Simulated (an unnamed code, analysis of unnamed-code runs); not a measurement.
**Charge state 0 of V_F in ScOF (P2_1/c)**

Wanted: the geometry of V_F at charge 0 in ScOF (P2_1/c), and the states that it brings. We take a cell of 48 host atoms with 1 F taken out.

Calculated with the unnamed code; plane-wave PAW DFT, PBEsol; relaxation and single points of a defect supercell.

### Step 1. Set-up

The cell holds 47 atoms: 16 Sc, 16 O and 15 F. Cell: a = 9.451 Å, b = 8.407 Å, c = 9.451 Å, α = 109.8°, β = 114.3°, γ = 108.8°. It derives from ScOF (space group P2_1/c). Nearest the centre at fractional (0.493, 0.801, 0.635): Sc11 at 2.12 Å, Sc14 at 2.19 Å, Sc1 at 2.26 Å, O21 at 2.54 Å, F43 at 2.56 Å, F46 at 2.72 Å, F45 at 2.72 Å, F37 at 2.76 Å.

Screening for the image-charge correction: ε∞ = principal values (3.32, 3.97, 4.06), ε0 = principal values (9.11, 14.46, 15.47), from a response run on this crystal (DFPT, PBEsol) at that run's own cell.

The cell's shortest repeat is 8.4 Å.

The run is spin-polarised, with the moment locked to 1 μB.

### Step 2. Geometry, PBEsol

Each atom starts 0.08 Å or so off its site in a random direction. Forces are taken at the zone centre alone. The electron count is odd, so at least one spin is unpaired; this run locks the moment at 1 μB.

The input, q0_M1.relax_smeared/input.yaml:

```yaml
crystal:
  lattice:
    - [-6.0530124, 5.12448978, 5.14087464]
    - [4.25451339, -5.12448978, 5.1297129]
    - [6.0530124, 5.12448978, -5.14087464]
  atoms:
    - { symbol: Sc, position: [0.38002762, 0.48988169, 0.58187465] }
    - { symbol: Sc, position: [0.38002762, 0.98988169, 0.08187465] }
    - { symbol: Sc, position: [0.88002762, 0.48988169, 0.08187465] }
    - { symbol: Sc, position: [0.88002762, 0.98988169, 0.58187465] }
    - { symbol: Sc, position: [0.09199296, 0.26011831, 0.14014593] }
    - { symbol: Sc, position: [0.09199296, 0.76011831, 0.64014593] }
    - { symbol: Sc, position: [0.59199296, 0.26011831, 0.64014593] }
    - { symbol: Sc, position: [0.59199296, 0.76011831, 0.14014593] }
    - { symbol: Sc, position: [0.11997238, 0.01011831, 0.41812535] }
    - { symbol: Sc, position: [0.11997238, 0.51011831, 0.91812535] }
    - { symbol: Sc, position: [0.61997238, 0.01011831, 0.91812535] }
    - { symbol: Sc, position: [0.61997238, 0.51011831, 0.41812535] }
    - { symbol: Sc, position: [0.40800704, 0.23988169, 0.85985407] }
    - { symbol: Sc, position: [0.40800704, 0.73988169, 0.35985407] }
    - { symbol: Sc, position: [0.90800704, 0.23988169, 0.35985407] }
    - { symbol: Sc, position: [0.90800704, 0.73988169, 0.85985407] }
    - { symbol: O, position: [0.37907509, 0.27782221, 0.64495376] }
    - { symbol: O, position: [0.37907509, 0.77782221, 0.14495376] }
    - { symbol: O, position: [0.87907509, 0.27782221, 0.14495376] }
    - { symbol: O, position: [0.87907509, 0.77782221, 0.64495376] }
    - { symbol: O, position: [0.36713155, 0.47217779, 0.35125288] }
    - { symbol: O, position: [0.36713155, 0.97217779, 0.85125288] }
    - { symbol: O, position: [0.86713155, 0.47217779, 0.85125288] }
    - { symbol: O, position: [0.86713155, 0.97217779, 0.35125288] }
    - { symbol: O, position: [0.12092491, 0.22217779, 0.35504624] }
    - { symbol: O, position: [0.12092491, 0.72217779, 0.85504624] }
    - { symbol: O, position: [0.62092491, 0.22217779, 0.85504624] }
    - { symbol: O, position: [0.62092491, 0.72217779, 0.35504624] }
    - { symbol: O, position: [0.13286845, 0.02782221, 0.64874712] }
    - { symbol: O, position: [0.13286845, 0.52782221, 0.14874712] }
    - { symbol: O, position: [0.63286845, 0.02782221, 0.14874712] }
    - { symbol: O, position: [0.63286845, 0.52782221, 0.64874712] }
    - { symbol: F, position: [0.49316105, 0.30089664, 0.13499776] }
    - { symbol: F, position: [0.49316105, 0.80089664, 0.63499776] }
    - { symbol: F, position: [0.99316105, 0.30089664, 0.63499776] }
    - { symbol: F, position: [0.99316105, 0.80089664, 0.13499776] }
    - { symbol: F, position: [0.33410112, 0.44910336, 0.94226441] }
    - { symbol: F, position: [0.33410112, 0.94910336, 0.44226441] }
    - { symbol: F, position: [0.83410112, 0.44910336, 0.44226441] }
    - { symbol: F, position: [0.83410112, 0.94910336, 0.94226441] }
    - { symbol: F, position: [0.00683895, 0.19910336, 0.86500224] }
    - { symbol: F, position: [0.00683895, 0.69910336, 0.36500224] }
    - { symbol: F, position: [0.50683895, 0.19910336, 0.36500224] }
    - { symbol: F, position: [0.50683895, 0.69910336, 0.86500224] }
    - { symbol: F, position: [0.16589888, 0.05089664, 0.05773559] }
    - { symbol: F, position: [0.16589888, 0.55089664, 0.55773559] }
    - { symbol: F, position: [0.66589888, 0.05089664, 0.55773559] }
    - { symbol: F, position: [0.66589888, 0.55089664, 0.05773559] }
  supercell: [1, 1, 1]
  defects: [{ vacancy: 33 }]
basis:
  ecutwfc: 700
  xc_grid: 2
hamiltonian:
  xc: pbesol
kpoints:
  mp_grid: { grid: [1, 1, 1] }
magnetization:
  spin_polarized: true
  initial_magnetization: 1
  spin_locking: { lock_magnetization: hard }
scf:
  occupations: { method: fermi_dirac, width: 0.01 }
  max_iter: 100
output:
  forces: true
  charged_corrections:
    epsilon: [[3.33, 0.0, -0.09], [0.0, 4.06, 0.0], [-0.09, 0.0, 3.96]]
    static_epsilon: [[9.23, 0.0, -0.78], [0.0, 15.47, 0.0], [-0.78, 0.0, 14.34]]
relax:
  f_tol: 0.01
  max_steps: 80
  random_displacement: { amplitude: 0.08, seed: 7 }
checkpoint:
  write: "../q0_M1.relax_smeared.run"
  compress: false
  write_wavefunctions: true
  write_every: 100000
```

The run is started by

```sh
dft run input.yaml --threads 4 --pin off --max-ram 7536MiB --backend cpu --events-out ev --progress --plain --runs-dir out
```

Numbers of over 12 decimals in the logs are rounded to 6 here.

Output:

```text
[... repeated set-up lines and file paths are left out, and long positions are rounded to six places ...]
Engine: dft, x86_64-unknown-linux-gnu
Pseudopotentials: kind: paw
Pseudopotential: Sc, paw, valence charge 11, recommended cutoff 420 eV (normal), Sc.paw
Pseudopotential: O, paw, valence charge 6, recommended cutoff 420 eV (normal), O.paw
Pseudopotential: F, paw, valence charge 7, recommended cutoff 420 eV (normal), F.paw
Functional definition: PBEsol
  exchange = pbesol_x
  correlation = pbesol_c
Crystal: 47 atoms, lattice volume = 542.398 Å³
Basis set: ecut = 700 eV, 22833 PW (Γ), exchange–correlation on 180×150×180 points (8 copies of the dense FFT grid, shifted against one another)
Bands: 236, of which v1, the nominal top of the filled ones, is band 189 counted from 1 (188 counted from 0)
Symmetry: 1 space group operations
k-points: 1
Non-local potential: Sc, projectors of the file, l = 0: 3, l = 1: 2, l = 2: 3, l = 3: 1
Non-local potential: O, projectors of the file, l = 0: 2, l = 1: 2, l = 2: 1
Non-local potential: F, projectors of the file, l = 0: 2, l = 1: 2, l = 2: 1
PAW form: soft (Blöchl's): semilocal exchange-correlation on the pseudo side does not see the compensation charge
PAW frozen core: Sc, regenerated for the run's functional, and the local potential with it (the file was generated under x = pbe(κ = 0.804, μ = 0.219515), c = pbe(β = 0.066725))
PAW frozen core: O, regenerated for the run's functional, and the local potential with it (the file was generated under x = pbe(κ = 0.804, μ = 0.219515), c = pbe(β = 0.066725))
PAW frozen core: F, regenerated for the run's functional, and the local potential with it (the file was generated under x = pbe(κ = 0.804, μ = 0.219515), c = pbe(β = 0.066725))
PAW one-centre angular grid: Sc, 590 points (default); XC on 64 Gauss nodes
PAW one-centre angular grid: O, 110 points (default); XC on 64 Gauss nodes
PAW one-centre angular grid: F, 110 points (default); XC on 64 Gauss nodes
Initial density: superposition of atomic densities (chi_scale 0.1, normalization cell, long waves kept (reshape's long-wave potential 0.34 eV rms))
Starting moments: Σ|m| = 1 μB on 47 of 47 sites
Initial wavefunctions: pseudopotential atomic-orbital guess
Functional: x = pbesol(κ = 0.804, μ = 0.123457), c = pbesol(β = 0.046)
SCF iter   1: F=—  HF=-54815.513461 eV  |F-HF|=—  |Δ(HF+E_count)|=         —  Δρ=1.21e-1 (↑1.21e-1 ↓1.19e-1)  dr2=3.95e2  dr2_m=9.97e-2  M=1.000 μB ∫|m|=1.066 μB  β_m=0.30  ethr=3.10e-3  ⟨swp⟩=6.0  Hψ=1572  notcnv=0  defer=46
preconditioner: auto → Resta (q_TF=auto, 2.568 Å⁻¹)  ε∞=6.7  [insulator: Δε(μ)=0.156 eV  Ē_g=10.568 eV  σ=0.010 eV  W_gap=1.00  n_scr=154 (ndim 8)  ℏωp=25.2 eV  f_vac=0.000  D(μ)=0.08/eV (n_scr^D=0)  ε∞_Penn≈6.7]
spin=Collinear: Resta preconditioning applied to the charge; magnetization (m = ρ↑ − ρ↓) channel mixes plain (no charge-response kernel on spin).
SCF iter   2: F=—  HF=-54823.433316 eV  |F-HF|=—  |Δ(HF+E_count)|=    7.92e0  Δρ=3.00e-2 (↑3.00e-2 ↓2.94e-2)  dr2=5.78e1  dr2_m=3.51e-2  M=1.000 μB ∫|m|=1.035 μB  β_m=0.35  ethr=3.10e-3  ⟨swp⟩=4.0  Hψ=1052  notcnv=0  defer=86
SCF iter   3: F=—  HF=-54841.650290 eV  |F-HF|=—  |Δ(HF+E_count)|=    1.82e1  Δρ=1.91e-2 (↑1.86e-2 ↓1.91e-2)  dr2=2.13e1  dr2_m=1.53e-2  M=1.000 μB ∫|m|=1.037 μB  β_m=0.63  ethr=3.10e-3  ⟨swp⟩=3.5  Hψ=755  notcnv=0  defer=84
SCF iter   4: F=—  HF=-54854.001660 eV  |F-HF|=—  |Δ(HF+E_count)|=    1.24e1  Δρ=9.58e-3 (↑9.58e-3 ↓9.53e-3)  dr2=1.95e0  dr2_m=2.37e-3  M=1.000 μB ∫|m|=1.046 μB  β_m=0.65  ethr=3.10e-3  ⟨swp⟩=3.5  Hψ=812  notcnv=0  defer=84
SCF iter   5: F=—  HF=-54854.243737 eV  |F-HF|=—  |Δ(HF+E_count)|=   2.42e-1  Δρ=3.80e-3 (↑3.70e-3 ↓3.80e-3)  dr2=2.88e-1  dr2_m=8.09e-4  M=1.000 μB ∫|m|=1.043 μB  β_m=0.72  ethr=5.16e-4  ⟨swp⟩=4.0  Hψ=799  notcnv=0  defer=84
SCF iter   6: F=—  HF=-54854.571459 eV  |F-HF|=—  |Δ(HF+E_count)|=         —  Δρ=1.51e-3 (↑1.50e-3 ↓1.51e-3)  dr2=4.85e-2  dr2_m=8.28e-5  M=1.000 μB ∫|m|=1.036 μB  β_m=0.72  ethr=7.64e-5  ⟨swp⟩=5.0  Hψ=737  notcnv=0  defer=84
Mixer restart at iter 6: flushing history
SCF iter   7: F=—  HF=-54854.618016 eV  |F-HF|=—  |Δ(HF+E_count)|=   4.66e-2  Δρ=7.75e-4 (↑7.75e-4 ↓7.74e-4)  dr2=1.75e-2  dr2_m=1.56e-5  M=1.000 μB ∫|m|=1.034 μB  β_m=0.86  ethr=1.29e-5  ⟨swp⟩=3.0  Hψ=722  notcnv=0  defer=84
SCF iter   8: F=—  HF=-54854.626130 eV  |F-HF|=—  |Δ(HF+E_count)|=   8.11e-3  Δρ=6.38e-4 (↑6.38e-4 ↓6.23e-4)  dr2=7.18e-3  dr2_m=1.12e-6  M=1.000 μB ∫|m|=1.033 μB  β_m=0.80  ethr=4.63e-6  ⟨swp⟩=3.5  Hψ=740  notcnv=0  defer=84
SCF iter   9: F=—  HF=-54854.627395 eV  |F-HF|=—  |Δ(HF+E_count)|=   1.27e-3  Δρ=1.35e-4 (↑1.32e-4 ↓1.35e-4)  dr2=5.49e-4  dr2_m=1.25e-6  M=1.000 μB ∫|m|=1.033 μB  β_m=0.90  ethr=1.91e-6  ⟨swp⟩=2.0  Hψ=732  notcnv=0  defer=84
SCF iter  10: F=—  HF=-54854.627716 eV  |F-HF|=—  |Δ(HF+E_count)|=   3.21e-4  Δρ=4.08e-5 (↑4.08e-5 ↓4.05e-5)  dr2=4.23e-5  dr2_m=6.12e-8  M=1.000 μB ∫|m|=1.033 μB  β_m=0.94  ethr=1.46e-7  ⟨swp⟩=2.0  Hψ=709  notcnv=0  defer=84
SCF iter  11: F=—  HF=-54854.627719 eV  |F-HF|=—  |Δ(HF+E_count)|=   2.86e-6  Δρ=3.13e-5 (↑3.13e-5 ↓3.07e-5)  dr2=1.39e-5  dr2_m=4.18e-8  M=1.000 μB ∫|m|=1.033 μB  β_m=0.83  ethr=1.12e-8  ⟨swp⟩=2.0  Hψ=721  notcnv=0  defer=84
SCF iter  12: F=—  HF=-54854.627726 eV  |F-HF|=—  |Δ(HF+E_count)|=   7.51e-6  Δρ=5.73e-6 (↑5.73e-6 ↓5.23e-6)  dr2=6.59e-7  dr2_m=8.40e-9  M=1.000 μB ∫|m|=1.033 μB  β_m=0.89  ethr=3.68e-9  ⟨swp⟩=2.0  Hψ=721  notcnv=0  defer=84
SCF iter  13: F=-54854.627727 eV  HF=-54854.627727 eV  |F-HF|=9.28e-9  |Δ(HF+E_count)|=   3.36e-7  Δρ=2.28e-6 (↑2.24e-6 ↓2.28e-6)  dr2=1.13e-7  dr2_m=3.46e-10  M=1.000 μB ∫|m|=1.033 μB  ethr=1.75e-10  ⟨swp⟩=1.0  Hψ=1327  notcnv=0
SCF 1 converged in 13 iterations: F = -54854.627727 eV  dr2 = 1.13e-7
  greatest PAW one-centre occupation: 0.998 electrons in one spin orbital (limit 2), on the Sc atom at site 15 (counted from 0), in its partial waves of l = 0
relax step   1: F+E_penalty+E_count = -54854.62772661 eV  Δ(F+E_penalty+E_count) = +0.000e0 eV  max|allowed force component| = 1.954e0 eV/Å  Δτ_max = 0.0000 Å  (13 SCF iters, dr2 threshold 2.50e-6 eV, accepted)
[... the SCF cycles and remarks between the steps are left out from here to the last step ...]
relax step   2: F+E_penalty+E_count = -54856.01781624 eV  Δ(F+E_penalty+E_count) = -1.390e0 eV  max|allowed force component| = 8.997e-1 eV/Å  Δτ_max = 0.1246 Å  (7 SCF iters, dr2 threshold 1.00e-4 eV, accepted)
relax step   3: F+E_penalty+E_count = -54856.43551419 eV  Δ(F+E_penalty+E_count) = -4.177e-1 eV  max|allowed force component| = 7.751e-2 eV/Å  Δτ_max = 0.0982 Å  (6 SCF iters, dr2 threshold 5.06e-5 eV, accepted)
relax step   4: F+E_penalty+E_count = -54856.44213595 eV  Δ(F+E_penalty+E_count) = -6.622e-3 eV  max|allowed force component| = 4.165e-2 eV/Å  Δτ_max = 0.0252 Å  (8 SCF iters, dr2 threshold 3.75e-7 eV, accepted)
relax step   5: F+E_penalty+E_count = -54856.44321163 eV  Δ(F+E_penalty+E_count) = -1.076e-3 eV  max|allowed force component| = 1.213e-2 eV/Å  Δτ_max = 0.0158 Å  (7 SCF iters, dr2 threshold 1.08e-7 eV, accepted)
SCF iter   1: F=—  HF=-54856.441991 eV  |F-HF|=—  |Δ(HF+E_count)|=         —  Δρ=6.80e-5 (↑6.80e-5 ↓6.48e-5)  dr2=6.36e-5  dr2_m=4.39e-7  M=1.000 μB ∫|m|=1.036 μB  β_m=0.65  ethr=1.60e-7  ⟨swp⟩=4.0  Hψ=1026  notcnv=0  defer=82
SCF iter   2: F=—  HF=-54856.443259 eV  |F-HF|=—  |Δ(HF+E_count)|=   1.27e-3  Δρ=2.36e-5 (↑2.36e-5 ↓2.26e-5)  dr2=7.83e-6  dr2_m=6.96e-8  M=1.000 μB ∫|m|=1.036 μB  β_m=0.60  ethr=1.69e-8  ⟨swp⟩=2.0  Hψ=731  notcnv=0  defer=82
SCF iter   3: F=—  HF=-54856.443258 eV  |F-HF|=—  |Δ(HF+E_count)|=   6.70e-7  Δρ=7.09e-6 (↑7.09e-6 ↓7.04e-6)  dr2=9.13e-7  dr2_m=4.86e-9  M=1.000 μB ∫|m|=1.036 μB  β_m=0.63  ethr=2.08e-9  ⟨swp⟩=2.0  Hψ=689  notcnv=0  defer=82
SCF iter   4: F=—  HF=-54856.443258 eV  |F-HF|=—  |Δ(HF+E_count)|=   3.11e-8  Δρ=2.85e-6 (↑2.85e-6 ↓2.77e-6)  dr2=1.33e-7  dr2_m=5.25e-10  M=1.000 μB ∫|m|=1.036 μB  β_m=0.72  ethr=2.42e-10  ⟨swp⟩=2.0  Hψ=690  notcnv=0  defer=82
SCF iter   5: F=-54856.443258 eV  HF=-54856.443258 eV  |F-HF|=1.09e-8  |Δ(HF+E_count)|=   5.95e-8  Δρ=9.07e-7 (↑9.07e-7 ↓7.55e-7)  dr2=2.06e-8  dr2_m=3.25e-10  M=1.000 μB ∫|m|=1.036 μB  ethr=2.65e-11  ⟨swp⟩=2.0  Hψ=1523  notcnv=0
SCF 6 converged in 5 iterations: F = -54856.443258 eV  dr2 = 2.06e-8
relax step   6: F+E_penalty+E_count = -54856.44325837 eV  Δ(F+E_penalty+E_count) = -4.674e-5 eV  max|allowed force component| = 1.469e-3 eV/Å  Δτ_max = 0.0025 Å  (5 SCF iters, accepted)
NSCF: frozen V_eff on 1 k-points
the band table was solved once a step of the walk had ended and its energy, with any forces and stress, was formed, with the checks that follow a solve (1949 applications of the Hamiltonian). They found nothing against the state; [...]
SCF converged after 5 iterations
Magnetization: 1.0000 μB (189.0000 up, 188.0000 down)
Absolute magnetization: 1.0379 μB (∫|ρ↑−ρ↓|, with the PAW one-centre terms)
Spin contamination: 0.0012 ħ² per cell (⟨S²⟩ above its minimum at these occupations)
Per-site moments (μB) at R_I (Å): [(0.066802, 0.848984), (0.00226432, 0.847964), (0.00080353, 0.849829), [... 44 left out ...]
Free energy (F): -54856.443258 eV
Harris-Foulkes:  -54856.443258 eV  (|F-HF|=1.09e-8)
Internal energy: -54856.443258 eV  (E = F + TS)
E sigma→0 (E₀):  -54856.443258 eV
Fermi energy:    11.250906 (↑ 11.352615, ↓ 9.524285) eV
--- Per-component energies (eV) ---
  E_band       = -2855.868680
  E_kinetic    = 10124.221213
  E_local      = -26320.684309  (includes V_loc(G=0)·N_el)
  E_nonlocal   = 3153.850192
  E_hartree    = 9346.740081
  E_xc         = -4037.176849
  E_vxc        = -5125.711645  (∫ρ·V_xc dr)
  E_paw        = -20236.077923  (= ΣΔE_a)
  E_vpaw       = -3381.031249  (= ΣTr[D̂ρ^β])
  E_aug_tail   = 0.006100  (compensation charges beyond the density's cutoff)
  E_ewald      = -26890.587409
  E_core_change = 3.265647  (= ΣΔE_core)
  E_smearing   = -0.000000  (= −TS)
  E_closure    = 0.000000  (closes the sum)
  Σ components = -54856.443258   (vs F -54856.443258, Δ=0.00e0)
--- Forces (eV/Å), atoms counted from 1 ---
  atom   1  Sc     0.00070002    -0.00093421     0.00027423
  atom   2  Sc    -0.00016274     0.00028658    -0.00143872
  [... 8 atoms left out ...]
  atom  11  Sc    -0.00083280     0.00036378    -0.00065539
  [... 2 atoms left out ...]
  atom  14  Sc     0.00146922    -0.00017866    -0.00031848
  [... 6 atoms left out ...]
  atom  21  O      0.00116110    -0.00002460     0.00051597
  [... 5 atoms left out ...]
  atom  27  O     -0.00000160     0.00086792     0.00049309
  [... 9 atoms left out ...]
  atom  37  F      0.00022895    -0.00011410     0.00010694
  [... 1 atom left out ...]
  atom  39  F      0.00051109    -0.00014992     0.00049239
  [... 3 atoms left out ...]
  atom  43  F     -0.00035831    -0.00019253     0.00026804
  [... 1 atom left out ...]
  atom  45  F      0.00010113     0.00009076     0.00049928
  atom  46  F     -0.00008954     0.00009382    -0.00040444
  [... 1 atom left out ...]
  max |Σ_I F_I| component: 1.14e-5 eV/Å
--- Band table (eV) ---
  k-point 0 ↑: bands = ["-39.6601", "-39.6497", "-39.6364", "-39.6249", [... 228 left out ...] "13.7206", "13.7578", "13.8715", "13.8800"]
  k-point 0 ↓: bands = ["-39.6558", "-39.6450", "-39.6335", "-39.6227", [... 228 left out ...] "13.7438", "13.8045", "13.9248", "13.9437"]
--- Relaxed structure (6 steps of the walk, 6 accepted, 0 SCFs on fresh bases) ---
  F+E_penalty+E_count = -54856.44325837 eV   max|allowed force component| = 1.469e-3 eV/Å
  atoms:
    - { symbol: Sc, position: [0.377248, 0.487219, 0.582962] }
    - { symbol: Sc, position: [0.378368, 0.990690, 0.080939] }
    [... 8 atoms left out ...]
    - { symbol: Sc, position: [0.619801, 0.011243, 0.919899] }
    [... 2 atoms left out ...]
    - { symbol: Sc, position: [0.405232, 0.739446, 0.355236] }
    [... 6 atoms left out ...]
    - { symbol: O, position: [0.367259, 0.482610, 0.359146] }
    [... 5 atoms left out ...]
    - { symbol: O, position: [0.619846, 0.220473, 0.854059] }
    [... 9 atoms left out ...]
    - { symbol: F, position: [0.331044, 0.946795, 0.438872] }
    [... 1 atom left out ...]
    - { symbol: F, position: [0.831752, 0.950702, 0.938024] }
    [... 3 atoms left out ...]
    - { symbol: F, position: [0.507825, 0.704190, 0.862691] }
    [... 1 atom left out ...]
    - { symbol: F, position: [0.165633, 0.550435, 0.558984] }
    - { symbol: F, position: [0.662785, 0.046910, 0.559319] }
    [... 1 atom left out ...]
```

Wall time 41 s (4 threads of Intel Xeon 6975P-C (Granite Rapids), shared host); peak memory 2.1 GiB.

Step by step:

```tsv
step	energy less that of the first step (eV)	largest force component (eV/Å)
1	0.0000	1.9545
2	-1.3901	0.8997
3	-1.8078	0.0775
4	-1.8144	0.0416
5	-1.8155	0.0121
6	-1.8155	0.0015
```

The atoms that moved most (Å, from the sites as typed, ahead of the random displacement, the mean shift of all atoms taken out):

```tsv
atom	dx	dy	dz	length
O21	0.086	0.000	0.020	0.088
F43	-0.004	-0.021	0.049	0.053
F36	-0.022	-0.030	0.033	0.050
F46	0.006	0.025	-0.039	0.046
F33	0.028	-0.024	-0.025	0.044
F39	-0.010	-0.030	0.024	0.039
F40	-0.016	0.024	0.024	0.038
F44	0.022	0.020	-0.016	0.033
```

The largest force component ends at 0.0015 eV/Å, within the tolerance of 0.01 eV/Å. The energy fell by 1.82 eV, counted from the randomly displaced start.

The atoms nearest to the centre after the run:

```tsv
atom	distance (Å)
Sc11	2.137
Sc14	2.222
Sc1	2.283
O21	2.458
F43	2.514
F46	2.677
F39	2.727
F45	2.733
F37	2.775
```

[end of part 1 of 2]

[Logs are printed without paths, hosts, clocks, repeated set-up lines and the standing remarks that a program may print on its own settings, such as how far it seeks lower states.]

[Hosts, paths, dates, database ids (printed as entryN), source tags and the programs' standing remarks are cut or masked in the printed files.]

[A defect's name tells the site on which it was built; relaxed atoms can leave that site.]

[For some hosts the program warned that the k-mesh of the response run may be too coarse for force constants and the static dielectric constant; such warnings are not shown here.]
